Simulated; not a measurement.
# Charge state +1 of H_i (4-fold void) in MgH2 (P4_2/mnm)

How does the lattice of MgH2 (P4_2/mnm) respond to H_i (4-fold void) at charge +1, and which states lie at the filling edge? The model is a cell of 72 host atoms with 1 H put in.

Program: an electronic-structure code. Level of theory: plane-wave PAW DFT, LDA; relaxation and single points of a defect supercell at fixed charge in a uniform background. Results are calculated unless marked as measured.

### 1. Set-up

The cell holds 73 atoms: 24 Mg and 49 H. Cell: a = 8.858 Å, b = 8.858 Å, c = 8.919 Å, α = 90.0°, β = 90.0°, γ = 90.0°. It derives from MgH2 (space group P4_2/mnm). Nearest the centre at fractional (0.250, 0.000, 0.750): H73 at 0.00 Å, H33 at 1.77 Å, H17 at 1.77 Å, H16 at 1.77 Å, H36 at 1.77 Å, Mg31 at 2.34 Å, Mg14 at 2.34 Å, Mg50 at 2.34 Å. The cell carries charge +1.

Structure file:

```xyz
73
Lattice="8.8582 0.0000 0.0000 0.0000 8.8582 0.0000 0.0000 0.0000 8.9195" Properties=species:S:1:pos:R:3 pbc="T T T"
Mg    2.2146    2.2146    1.4866
Mg    0.0000    0.0000    0.0000
H     3.0810    3.0810    0.0000
H     3.5627    0.8664    1.4866
H     1.3482    1.3482    0.0000
H     0.8664    3.5627    1.4866
Mg    2.2146    2.2146    4.4597
Mg    0.0000    0.0000    2.9732
H     3.0810    3.0810    2.9732
H     3.5627    0.8664    4.4597
H     1.3482    1.3482    2.9732
H     0.8664    3.5627    4.4597
Mg    2.2146    2.2146    7.4329
Mg    0.0000    0.0000    5.9463
H     3.0810    3.0810    5.9463
H     3.5627    0.8664    7.4329
H     1.3482    1.3482    5.9463
H     0.8664    3.5627    7.4329
Mg    2.2146    6.6437    1.4866
Mg    0.0000    4.4291    0.0000
H     3.0810    7.5101    0.0000
H     3.5627    5.2955    1.4866
H     1.3482    5.7773    0.0000
H     0.8664    7.9919    1.4866
Mg    2.2146    6.6437    4.4597
Mg    0.0000    4.4291    2.9732
H     3.0810    7.5101    2.9732
H     3.5627    5.2955    4.4597
H     1.3482    5.7773    2.9732
H     0.8664    7.9919    4.4597
Mg    2.2146    6.6437    7.4329
Mg    0.0000    4.4291    5.9463
H     3.0810    7.5101    5.9463
H     3.5627    5.2955    7.4329
H     1.3482    5.7773    5.9463
H     0.8664    7.9919    7.4329
Mg    6.6437    2.2146    1.4866
Mg    4.4291    0.0000    0.0000
H     7.5101    3.0810    0.0000
H     7.9919    0.8664    1.4866
H     5.7773    1.3482    0.0000
H     5.2955    3.5627    1.4866
Mg    6.6437    2.2146    4.4597
Mg    4.4291    0.0000    2.9732
H     7.5101    3.0810    2.9732
H     7.9919    0.8664    4.4597
H     5.7773    1.3482    2.9732
H     5.2955    3.5627    4.4597
Mg    6.6437    2.2146    7.4329
Mg    4.4291    0.0000    5.9463
H     7.5101    3.0810    5.9463
H     7.9919    0.8664    7.4329
H     5.7773    1.3482    5.9463
H     5.2955    3.5627    7.4329
Mg    6.6437    6.6437    1.4866
Mg    4.4291    4.4291    0.0000
H     7.5101    7.5101    0.0000
H     7.9919    5.2955    1.4866
H     5.7773    5.7773    0.0000
H     5.2955    7.9919    1.4866
Mg    6.6437    6.6437    4.4597
Mg    4.4291    4.4291    2.9732
H     7.5101    7.5101    2.9732
H     7.9919    5.2955    4.4597
H     5.7773    5.7773    2.9732
H     5.2955    7.9919    4.4597
Mg    6.6437    6.6437    7.4329
Mg    4.4291    4.4291    5.9463
H     7.5101    7.5101    5.9463
H     7.9919    5.2955    7.4329
H     5.7773    5.7773    5.9463
H     5.2955    7.9919    7.4329
H     2.2146    0.0000    6.6896
```

Known beforehand: the electronic dielectric constant, (4.16, 4.16, 4.21), and the static one, (11.89, 11.89, 8.50), from a response run on this crystal (DFPT, PBEsol) at that run's own cell.

The cell's shortest repeat is 8.9 Å.

### 2. Relaxation, LDA

Each atom starts 0.05 Å or so off its site in a random direction: a symmetric start keeps its symmetry, and would miss off-centre moves and Jahn–Teller distortions. Forces are taken at the zone centre alone. The cell holds 1 electron fewer than the neutral one, with a uniform background that keeps it neutral on the whole.

Input file qp1.relax_smeared/input.yaml:

```yaml
crystal:
  lattice:
    - [4.42912451, 0.0, 0.0]
    - [0.0, 4.42912451, 0.0]
    - [0.0, 0.0, 2.9731592]
  atoms:
    - { symbol: Mg, position: [0.5, 0.5, 0.5] }
    - { symbol: Mg, position: [0.0, 0.0, 0.0] }
    - { symbol: H, position: [0.69561272, 0.69561272, 0.0] }
    - { symbol: H, position: [0.80438728, 0.19561272, 0.5] }
    - { symbol: H, position: [0.30438728, 0.30438728, 0.0] }
    - { symbol: H, position: [0.19561272, 0.80438728, 0.5] }
  supercell: [2, 2, 3]
  defects: [{ interstitial: { symbol: H, position: [0.25, 0.0, 0.75] } }]
total_charge: 1
basis:
  ecutwfc: 420
  xc_grid: 2
hamiltonian:
  xc: lda
kpoints:
  mp_grid: { grid: [1, 1, 1] }
scf:
  occupations: { method: fermi_dirac, width: 0.01 }
  max_iter: 100
output:
  forces: true
  charged_corrections: { epsilon: [4.16, 4.16, 4.21], static_epsilon: [11.89, 11.89, 8.5] }
relax:
  f_tol: 0.01
  max_steps: 80
  random_displacement: { amplitude: 0.05, seed: 7 }
checkpoint:
  write: "../qp1.relax_smeared.run"
  compress: false
  write_wavefunctions: true
  write_every: 100000
```

On the command line:

```bash
$ dft run input.yaml --threads 4 --pin off --max-ram 7536MiB --backend cpu --events-out ev --progress --plain --runs-dir out
```

Numbers of over 12 decimals in the logs are rounded to 6 here.

Output:

```text
[... repeated set-up lines and file paths are left out, and long positions are rounded to six places ...]
Engine: dft, x86_64-unknown-linux-gnu
Pseudopotentials: kind: paw
Pseudopotential: Mg, paw, valence charge 10, recommended cutoff 420 eV (normal), Mg.paw
Pseudopotential: H, paw, valence charge 1, recommended cutoff 420 eV (normal), H.paw
Functional definition: SPW92
  exchange = slater_x
  correlation = pw_c
Crystal: 73 atoms, lattice volume = 699.899 Å³
Basis set: ecut = 420 eV, 13653 PW (Γ), exchange–correlation on 120×120×120 points (8 copies of the dense FFT grid, shifted against one another)
Bands: 217, of which v1, the nominal top of the filled ones, is band 144 counted from 1 (143 counted from 0)
Symmetry: 1 space group operations
k-points: 1
Non-local potential: Mg, projectors of the file, l = 0: 3, l = 1: 2, l = 2: 1
Non-local potential: H, projectors of the file, l = 0: 2, l = 1: 1
PAW form: soft (Blöchl's): semilocal exchange-correlation on the pseudo side does not see the compensation charge
PAW frozen core: Mg, regenerated for the run's functional, and the local potential with it (the file was generated under x = pbe(κ = 0.804, μ = 0.219515), c = pbe(β = 0.066725))
PAW one-centre angular grid: Mg, 110 points (default); XC on 64 Gauss nodes
PAW one-centre angular grid: H, 110 points (default); XC on 64 Gauss nodes
Initial density: superposition of atomic densities (neutral atoms scaled as one to the charged cell's electrons: chi_scale 0, normalization atom), corrected by the library's trained network
Initial wavefunctions: pseudopotential atomic-orbital guess
Functional: x = slater, c = lda
SCF iter   1: F=—  HF=-46419.177045 eV  |F-HF|=—  |Δ(HF+E_count)|=         —  Δρ=1.42e-2  dr2=2.11e0  ethr=1.77e-3  ⟨swp⟩=6.0  Hψ=878  notcnv=0  defer=24
preconditioner: auto → Resta (q_TF=auto, 2.353 Å⁻¹)  ε∞=2.9  [insulator: Δε(μ)=2.440 eV  Ē_g=10.083 eV  σ=0.010 eV  W_gap=1.00  n_scr=170 (ndim 8)  ℏωp=13.8 eV  f_vac=0.000  D(μ)=0.00/eV (n_scr^D=0)  ε∞_Penn≈2.9]
SCF iter   2: F=—  HF=-46418.526090 eV  |F-HF|=—  |Δ(HF+E_count)|=   6.51e-1  Δρ=6.69e-3  dr2=4.16e-1  ethr=7.33e-4  ⟨swp⟩=2.0  Hψ=256  notcnv=0  defer=66
SCF iter   3: F=—  HF=-46418.349387 eV  |F-HF|=—  |Δ(HF+E_count)|=   1.77e-1  Δρ=1.13e-3  dr2=1.16e-2  ethr=1.45e-4  ⟨swp⟩=5.0  Hψ=212  notcnv=0  defer=67
SCF iter   4: F=—  HF=-46418.346011 eV  |F-HF|=—  |Δ(HF+E_count)|=   3.38e-3  Δρ=2.71e-4  dr2=4.95e-4  ethr=4.03e-6  ⟨swp⟩=2.0  Hψ=304  notcnv=0  defer=67
SCF iter   5: F=—  HF=-46418.345929 eV  |F-HF|=—  |Δ(HF+E_count)|=   8.25e-5  Δρ=5.08e-5  dr2=2.95e-5  ethr=1.72e-7  ⟨swp⟩=2.0  Hψ=194  notcnv=0  defer=67
SCF iter   6: F=-46418.345925 eV  HF=-46418.345924 eV  |F-HF|=9.40e-8  |Δ(HF+E_count)|=   4.35e-6  Δρ=1.36e-5  dr2=1.23e-6  ethr=8.68e-10  ⟨swp⟩=4.0  Hψ=557  notcnv=0
SCF 1 converged in 6 iterations: F = -46418.345925 eV  dr2 = 1.23e-6
  greatest PAW one-centre occupation: 1.000 electrons in one spin orbital (limit 2), on the Mg atom at site 12 (counted from 0), in its partial waves of l = 1
relax step   1: F+E_penalty+E_count = -46418.34592455 eV  Δ(F+E_penalty+E_count) = +0.000e0 eV  max|allowed force component| = 1.008e0 eV/Å  Δτ_max = 0.0000 Å  (6 SCF iters, dr2 threshold 2.50e-6 eV, accepted)
[... the SCF cycles and remarks between the steps are left out from here to the last step ...]
relax step   2: F+E_penalty+E_count = -46419.43645878 eV  Δ(F+E_penalty+E_count) = -1.091e0 eV  max|allowed force component| = 6.612e-1 eV/Å  Δτ_max = 0.1950 Å  (5 SCF iters, dr2 threshold 6.35e-5 eV, accepted)
relax step   3: F+E_penalty+E_count = -46419.92815576 eV  Δ(F+E_penalty+E_count) = -4.917e-1 eV  max|allowed force component| = 9.667e-1 eV/Å  Δτ_max = 0.1951 Å  (5 SCF iters, dr2 threshold 2.73e-5 eV, accepted)
relax step   4: F+E_penalty+E_count = -46420.24480970 eV  Δ(F+E_penalty+E_count) = -3.167e-1 eV  max|allowed force component| = 4.488e-1 eV/Å  Δτ_max = 0.1952 Å  (5 SCF iters, dr2 threshold 1.00e-4 eV, accepted)
relax step   5: F+E_penalty+E_count = -46420.45902023 eV  Δ(F+E_penalty+E_count) = -2.142e-1 eV  max|allowed force component| = 3.457e-1 eV/Å  Δτ_max = 0.1948 Å  (4 SCF iters, dr2 threshold 4.34e-5 eV, accepted)
relax step   6: F+E_penalty+E_count = -46420.57197889 eV  Δ(F+E_penalty+E_count) = -1.130e-1 eV  max|allowed force component| = 3.992e-1 eV/Å  Δτ_max = 0.1741 Å  (5 SCF iters, dr2 threshold 2.58e-5 eV, accepted)
relax step   7: F+E_penalty+E_count = -46420.63632088 eV  Δ(F+E_penalty+E_count) = -6.434e-2 eV  max|allowed force component| = 4.701e-1 eV/Å  Δτ_max = 0.2000 Å  (4 SCF iters, dr2 threshold 9.45e-5 eV, accepted)
relax step   8: F+E_penalty+E_count = -46420.63219664 eV  Δ(F+E_penalty+E_count) = +4.124e-3 eV  max|allowed force component| = 1.233e0 eV/Å  Δτ_max = 0.1291 Å  (4 SCF iters, dr2 threshold 1.00e-4 eV, rejected (line search))
relax step   9: F+E_penalty+E_count = -46420.67728512 eV  Δ(F+E_penalty+E_count) = -4.096e-2 eV  max|allowed force component| = 1.444e-1 eV/Å  Δτ_max = 0.0623 Å  (5 SCF iters, accepted)
relax step  10: F+E_penalty+E_count = -46420.69302435 eV  Δ(F+E_penalty+E_count) = -1.574e-2 eV  max|allowed force component| = 1.765e-1 eV/Å  Δτ_max = 0.1000 Å  (5 SCF iters, dr2 threshold 1.97e-6 eV, accepted)
relax step  11: F+E_penalty+E_count = -46420.71742437 eV  Δ(F+E_penalty+E_count) = -2.440e-2 eV  max|allowed force component| = 3.007e-1 eV/Å  Δτ_max = 0.1475 Å  (5 SCF iters, dr2 threshold 2.94e-6 eV, accepted)
relax step  12: F+E_penalty+E_count = -46420.74596152 eV  Δ(F+E_penalty+E_count) = -2.854e-2 eV  max|allowed force component| = 3.234e-1 eV/Å  Δτ_max = 0.2000 Å  (4 SCF iters, dr2 threshold 9.04e-5 eV, accepted)
relax step  13: F+E_penalty+E_count = -46420.77289926 eV  Δ(F+E_penalty+E_count) = -2.694e-2 eV  max|allowed force component| = 1.268e-1 eV/Å  Δτ_max = 0.2000 Å  (4 SCF iters, dr2 threshold 1.00e-4 eV, accepted)
relax step  14: F+E_penalty+E_count = -46420.77906475 eV  Δ(F+E_penalty+E_count) = -6.165e-3 eV  max|allowed force component| = 2.610e-2 eV/Å  Δτ_max = 0.1026 Å  (5 SCF iters, dr2 threshold 2.47e-6 eV, accepted)
SCF iter   1: F=—  HF=-46420.779921 eV  |F-HF|=—  |Δ(HF+E_count)|=         —  Δρ=5.68e-4  dr2=1.52e-3  ethr=3.77e-6  ⟨swp⟩=5.0  Hψ=512  notcnv=0  defer=69
SCF iter   2: F=—  HF=-46420.779592 eV  |F-HF|=—  |Δ(HF+E_count)|=   3.29e-4  Δρ=2.74e-4  dr2=3.51e-4  ethr=5.29e-7  ⟨swp⟩=2.0  Hψ=251  notcnv=0  defer=69
SCF iter   3: F=—  HF=-46420.779517 eV  |F-HF|=—  |Δ(HF+E_count)|=   7.49e-5  Δρ=2.17e-5  dr2=3.78e-6  ethr=1.22e-7  ⟨swp⟩=2.0  Hψ=193  notcnv=0  defer=69
SCF iter   4: F=—  HF=-46420.779508 eV  |F-HF|=—  |Δ(HF+E_count)|=   9.47e-6  Δρ=3.60e-6  dr2=1.01e-7  ethr=1.31e-9  ⟨swp⟩=2.0  Hψ=196  notcnv=0  defer=69
SCF iter   5: F=-46420.779508 eV  HF=-46420.779508 eV  |F-HF|=1.02e-9  |Δ(HF+E_count)|=   2.05e-8  Δρ=7.20e-7  dr2=3.34e-9  ethr=3.47e-11  ⟨swp⟩=4.0  Hψ=510  notcnv=0
SCF 15 converged in 5 iterations: F = -46420.779508 eV  dr2 = 3.34e-9
relax step  15: F+E_penalty+E_count = -46420.77950799 eV  Δ(F+E_penalty+E_count) = -4.432e-4 eV  max|allowed force component| = 8.392e-3 eV/Å  Δτ_max = 0.0176 Å  (5 SCF iters, accepted)
NSCF: frozen V_eff on 1 k-points
the band table was solved once a step of the walk had ended and its energy, with any forces and stress, was formed, with the checks that follow a solve (958 applications of the Hamiltonian). They found nothing against the state; [...]
SCF converged after 5 iterations
Free energy (F): -46420.779508 eV
Harris-Foulkes:  -46420.779508 eV  (|F-HF|=1.02e-9)
Internal energy: -46420.779508 eV  (E = F + TS)
E sigma→0 (E₀):  -46420.779508 eV
Fermi energy:    3.975018 eV
--- Per-component energies (eV) ---
  E_band       = -8912.283203
  E_kinetic    = 2506.246842
  E_local      = -40930.814411  (includes V_loc(G=0)·N_el)
  E_nonlocal   = 2369.909156
  E_hartree    = 14658.591407
  E_xc         = -1129.648755
  E_vxc        = -1471.290853  (∫ρ·V_xc dr)
  E_paw        = -6525.971815  (= ΣΔE_a)
  E_vpaw       = -703.456378  (= ΣTr[D̂ρ^β])
  E_aug_tail   = -0.060399  (compensation charges beyond the density's cutoff)
  E_ewald      = -17372.643037
  E_core_change = 3.611504  (= ΣΔE_core)
  E_smearing   = -0.000000  (= −TS)
  E_closure    = 0.000000  (closes the sum)
  E_deformation_potential = 10.526928  (in the stress; not in F)
  Σ components = -46420.779508   (vs F -46420.779508, Δ=0.00e0)
--- Forces (eV/Å), atoms counted from 1 ---
  atom   1  Mg    -0.00010983     0.00188858     0.00180015
  atom   2  Mg     0.00024431     0.00111045    -0.00002769
  [... 10 atoms left out ...]
  atom  13  Mg    -0.00565389     0.00406470     0.00007847
  atom  14  Mg    -0.00126127    -0.00152654    -0.00020481
  [... 1 atom left out ...]
  atom  16  H     -0.00487126    -0.00741703     0.00031088
  atom  17  H      0.00087844    -0.00121367     0.00137981
  [... 3 atoms left out ...]
  atom  21  H      0.00170763     0.00326480    -0.00131476
  [... 9 atoms left out ...]
  atom  31  Mg    -0.00205329    -0.00277198     0.00028966
  [... 1 atom left out ...]
  atom  33  H      0.00310565     0.00372126     0.00200485
  [... 2 atoms left out ...]
  atom  36  H     -0.00008656    -0.00063935     0.00032769
  [... 13 atoms left out ...]
  atom  50  Mg     0.00162541    -0.00054207    -0.00469991
  [... 22 atoms left out ...]
  atom  73  H      0.00839248     0.00627972     0.00159384
  max |Σ_I F_I| component: 6.47e-6 eV/Å
--- Charged-cell corrections in eV (Makov–Payne, q = +1.000 e, ε = [11.890, 11.890, 8.500]) ---
  F (periodic)     = -46420.779508  (uncorrected; the corrections below are reported, never added to it)
  E_corr1          = +0.214129  (monopole, q²α_M/2ε̄L, of the cell on which ε is isotropic)
  F Makov-Payne    = -46420.565379  (F + E_corr1; no measured alignment; for a localised charge, not one spread in a band: unchecked)
  no potential alignment in this run, which stands beside a crystal: run the host's input off dft write-host-input, and read the two finished runs by dft place-levels (neither reads a slab, a wire or a sheet, whose cell leaves a vacuum)
--- Band table (eV) ---
  k-point 0: bands = ["-71.0438", "-71.0433", "-70.9746", "-70.7526", [... 209 left out ...] "13.9456", "14.0086", "14.0742", "14.1974"]
--- Relaxed structure (15 steps of the walk, 14 accepted, 0 SCFs on fresh bases) ---
  F+E_penalty+E_count = -46420.77950799 eV   max|allowed force component| = 8.392e-3 eV/Å
  atoms:
    - { symbol: Mg, position: [0.251667, 0.244835, 0.163642] }
    - { symbol: Mg, position: [-0.002258, -0.001515, -0.001203] }
    [... 10 atoms left out ...]
    - { symbol: Mg, position: [0.222209, 0.274512, 0.832266] }
    - { symbol: Mg, position: [-0.002295, -0.001437, 0.665713] }
    [... 1 atom left out ...]
    - { symbol: H, position: [0.426406, 0.133051, 0.831947] }
    - { symbol: H, position: [0.155574, 0.148256, 0.672614] }
    [... 3 atoms left out ...]
    - { symbol: H, position: [0.346535, 0.852938, -0.004758] }
    [... 9 atoms left out ...]
    - { symbol: Mg, position: [0.245676, 0.746688, 0.832262] }
    [... 1 atom left out ...]
    - { symbol: H, position: [0.346531, 0.852996, 0.669299] }
    [... 2 atoms left out ...]
    - { symbol: H, position: [0.094304, 0.900067, 0.832224] }
    [... 13 atoms left out ...]
    - { symbol: Mg, position: [0.520745, -0.024213, 0.649587] }
    [... 22 atoms left out ...]
    - { symbol: H, position: [0.362883, 0.069567, 0.831764] }
```

The job ended after 12 s (4 threads of AMD EPYC 9R45, shared host; peak memory 0.83 GiB; 42 s of CPU time).

The steps of the relaxation:

```
step  energy less that of the first step (eV)  largest force component (eV/Å)
   1                                   0.0000                          1.0078
   2                                  -1.0905                          0.6612
   3                                  -1.5822                          0.9667
   4                                  -1.8989                          0.4488
   5                                  -2.1131                          0.3457
   6                                  -2.2261                          0.3992
   7                                  -2.2904                          0.4701
   8                                  -2.2863                          1.2328
   9                                  -2.3314                          0.1444
  10                                  -2.3471                          0.1765
  11                                  -2.3715                          0.3007
  12                                  -2.4000                          0.3234
  13                                  -2.4270                          0.1268
  14                                  -2.4331                          0.0261
  15                                  -2.4336                          0.0084
```

Relaxation step 8 was tried and not accepted.

The atoms that moved most (Å, from the sites as typed, ahead of the random displacement, the mean shift of all atoms taken out):

```csv
atom,dx,dy,dz,length
H73,0.997,0.619,0.729,1.382
H16,0.212,0.315,-0.013,0.380
Mg13,-0.249,0.220,-0.010,0.332
Mg50,0.181,-0.212,-0.153,0.318
Mg38,0.179,-0.211,0.132,0.307
H18,-0.152,0.124,-0.010,0.196
H66,0.039,-0.071,-0.157,0.177
H60,0.041,-0.069,0.136,0.158
```

The largest force component ends at 0.0084 eV/Å, within the tolerance of 0.01 eV/Å. The energy fell by 2.43 eV, counted from the randomly displaced start.

Neighbours of H73 at the end:

```
atom  distance (Å)
 H16         0.796
Mg13         2.202
Mg50         2.299
Mg38         2.304
 H33         2.409
 H21         2.414
 H17         2.423
  H5         2.428
```

Among the atoms that came to bonding distance: H16–H73 0.80 Å (from 1.77).

[end of part 1 of 2]

[Logs are printed without paths, hosts, clocks, repeated set-up lines and the standing remarks that a program may print on its own settings, such as how far it seeks lower states.]

[Hosts, paths, dates, database ids (printed as entryN), source tags and the programs' standing remarks are cut or masked in the printed files.]

[A defect's name tells the site on which it was built; relaxed atoms can leave that site.]

[For some hosts the program warned that the k-mesh of the response run may be too coarse for force constants and the static dielectric constant; such warnings are not shown here.]
